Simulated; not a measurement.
## CaF2 (Fm-3m): the host for defect calculations

Aim: the runs on the perfect crystal CaF2 (Fm-3m) that a defect calculation needs first.

Program: an electronic-structure code. Level of theory: plane-wave PAW DFPT, PBEsol; dielectric tensors, Born charges and zone-centre modes of the host, in the first sound run; inputs show where later runs differ. Results are calculated unless marked as measured.

The experiments to compare with:

“Microwave characterisation of CaF2 at cryogenic temperatures using a dielectric resonator technique” (2012, arxiv:1209.0110) reports for CaF2, fluorite, by TE011 dielectric resonator (Bridgman-grown crystal machined into a cylinder, 81 K): static dielectric constant (real relative permittivity at 29.25 GHz, 81 K) 6.505 ± 0.026 [Microwave value at 29.25 GHz; uncertainty dominated by sample dimensions].

Report form: the programs' logs are mostly left out.

## (1) The structure

Symmetry: Fm-3m, No. 225, cubic system. The conventional cell has a = 5.512 Å, b = 5.512 Å, c = 5.512 Å, α = 90.00°, β = 90.00°, γ = 90.00°. Nearest to Ca lie 8 F at 2.39 Å. F has 4 Ca at 2.39 Å nearest. Farther neighbours and most contacts between anions are not listed.

## (2) Dielectric tensors of the host

The response to a uniform electric field gives the electronic dielectric tensor.

Input file eps/input.yaml:

```yaml
crystal:
  lattice:
    - [0.0, 2.7558795717, 2.7558795717]
    - [2.7558795717, 0.0, 2.7558795717]
    - [2.7558795717, 2.7558795717, 0.0]
  atoms:
    - { symbol: Ca, position: [0.0, 0.0, 0.0] }
    - { symbol: F, position: [0.75, 0.75, 0.75] }
    - { symbol: F, position: [0.25, 0.25, 0.25] }
basis:
  ecutwfc: 420
hamiltonian:
  xc: pbesol
kpoints:
  mp_grid: { grid: [8, 8, 8] }
scf:
  occupations: { method: fixed }
  max_iter: 100
phonons:
  method: dfpt
  dielectric: true
  rigid_motions: translations
```

Launch:

```sh
dft run input.yaml --threads 8 --pin off --max-ram 15073MiB --backend cpu --events-out ev --progress --plain --runs-dir out
```

It took 5.4 s on 8 threads of Intel Xeon Platinum 8375C at 2.90GHz (Ice Lake), shared host; peak memory 0.61 GiB.

Electronic dielectric tensor:

```
2.29 0.00 0.00
0.00 2.29 0.00
0.00 0.00 2.29
```

Static dielectric tensor:

```
9.61 0.00 0.00
0.00 9.61 0.00
0.00 0.00 9.61
```

The electronic dielectric tensor is isotropic, 2.29. The static dielectric tensor is isotropic, 9.61.

## (3) Defect free supercell relaxed from displaced atoms

This step: plane-wave PAW DFT, PBE; relaxation of the defect-free supercell from random displacements, a test of the host's stability.

System of this step: CaF2 (Fm-3m). The cell holds 108 atoms: 36 Ca and 72 F. Its edges and angles: a = 11.692 Å, b = 11.692 Å, c = 15.590 Å, α = 60.0°, β = 60.0°, γ = 60.0°.

Input file pristine.rattled/input.yaml:

```yaml
crystal:
  lattice:
    - [0.0, 8.2676387152, 8.2676387152]
    - [8.2676387152, 0.0, 8.2676387152]
    - [11.0235182869, 11.0235182869, 0.0]
  atoms:
    - { symbol: Ca, position: [0.0, 0.0, 0.0] }
    - { symbol: F, position: [0.25, 0.25, 0.1875] }
    - { symbol: F, position: [0.0833333333, 0.0833333333, 0.0625] }
    - { symbol: Ca, position: [0.0, 0.0, 0.25] }
    - { symbol: F, position: [0.25, 0.25, 0.4375] }
    - { symbol: F, position: [0.0833333333, 0.0833333333, 0.3125] }
    - { symbol: Ca, position: [0.0, 0.0, 0.5] }
    - { symbol: F, position: [0.25, 0.25, 0.6875] }
    - { symbol: F, position: [0.0833333333, 0.0833333333, 0.5625] }
    - { symbol: Ca, position: [0.0, 0.0, 0.75] }
    - { symbol: F, position: [0.25, 0.25, 0.9375] }
    - { symbol: F, position: [0.0833333333, 0.0833333333, 0.8125] }
    - { symbol: Ca, position: [0.0, 0.3333333333, 0.0] }
    - { symbol: F, position: [0.25, 0.5833333333, 0.1875] }
    - { symbol: F, position: [0.0833333333, 0.4166666667, 0.0625] }
    - { symbol: Ca, position: [0.0, 0.3333333333, 0.25] }
    - { symbol: F, position: [0.25, 0.5833333333, 0.4375] }
    - { symbol: F, position: [0.0833333333, 0.4166666667, 0.3125] }
    - { symbol: Ca, position: [0.0, 0.3333333333, 0.5] }
    - { symbol: F, position: [0.25, 0.5833333333, 0.6875] }
    - { symbol: F, position: [0.0833333333, 0.4166666667, 0.5625] }
    - { symbol: Ca, position: [0.0, 0.3333333333, 0.75] }
    - { symbol: F, position: [0.25, 0.5833333333, 0.9375] }
    - { symbol: F, position: [0.0833333333, 0.4166666667, 0.8125] }
    - { symbol: Ca, position: [0.0, 0.6666666667, 0.0] }
    - { symbol: F, position: [0.25, 0.9166666667, 0.1875] }
    - { symbol: F, position: [0.0833333333, 0.75, 0.0625] }
    - { symbol: Ca, position: [0.0, 0.6666666667, 0.25] }
    - { symbol: F, position: [0.25, 0.9166666667, 0.4375] }
    - { symbol: F, position: [0.0833333333, 0.75, 0.3125] }
[... 72 atom lines left out ...]
    - { symbol: Ca, position: [0.6666666667, 0.6666666667, 0.5] }
    - { symbol: F, position: [0.9166666667, 0.9166666667, 0.6875] }
    - { symbol: F, position: [0.75, 0.75, 0.5625] }
    - { symbol: Ca, position: [0.6666666667, 0.6666666667, 0.75] }
    - { symbol: F, position: [0.9166666667, 0.9166666667, 0.9375] }
    - { symbol: F, position: [0.75, 0.75, 0.8125] }
basis:
  ecutwfc: 420
  xc_grid: 2
hamiltonian:
  xc: pbe
kpoints:
  mp_grid: { grid: [1, 1, 1] }
scf:
  occupations: { method: fermi_dirac, width: 0.01 }
  max_iter: 100
  lower_state_search: "off"
output:
  forces: true
relax:
  f_tol: 0.015
  max_steps: 120
  random_displacement: { amplitude: 0.06, seed: 9284 }
checkpoint:
  write: "../pristine.rattled.run"
  compress: false
  write_wavefunctions: false
  write_every: 100000
```

It took 31 s on 8 threads; peak memory 2.4 GiB; 3.5 min of CPU time.

The steps of the relaxation:

```
step  energy less that of the first step (eV)  largest force component (eV/Å)
   1                                   0.0000                          0.6899
   2                                  -0.7138                          0.3448
   3                                  -1.1046                          0.0100
   4                                  -1.1046                          0.0100
```

The relaxation ends 10 meV an atom lower than the displaced start, with a largest force component of 0.0100 eV/Å.

## (4) Summary of results

* electronic dielectric constant: 2.29
* static dielectric constant: 9.61
* gap on the k-mesh of the response run (PBEsol): 6.96 eV
* symmetric supercell less the displaced and relaxed one: -0.001 eV

**Reading.** The energy fell by 1.105 eV from the randomly displaced start; against the sites as typed, F68 ends farthest off, by 0.01 Å, once the mean shift is taken out. The displaced cell ends within 0.01 eV of the symmetric one, so no lower structure shows in this supercell. The k-mesh can miss the band edges, so this gap is an upper bound at this level. All at zero temperature.

Comparison with the measured values:

```
                                       quantity  measured          PBEsol
static dielectric constant (mean of the tensor)     6.505  9.61 (+47.7 %)
```

Measured values from arxiv:1209.0110 (2012).

**Verdict.** The static dielectric constant is off by +47.7 %: a clear miss. The grades are ours: good and fair within 10 and 25 % for the static dielectric constant. For static dielectric constant the calculation has a static lattice, without zero-point motion or thermal motion (measured at up to 81 K).

[Logs are printed without paths, hosts, clocks, repeated set-up lines and the standing remarks that a program may print on its own settings, such as how far it seeks lower states.]

[Hosts, paths, dates, database ids (printed as entryN), source tags and the programs' standing remarks are cut or masked in the printed files.]

[Runs of the host that timed out are not shown.]

[For some hosts the program warned that the k-mesh of the response run may be too coarse for force constants and the static dielectric constant; such warnings are not always shown.]
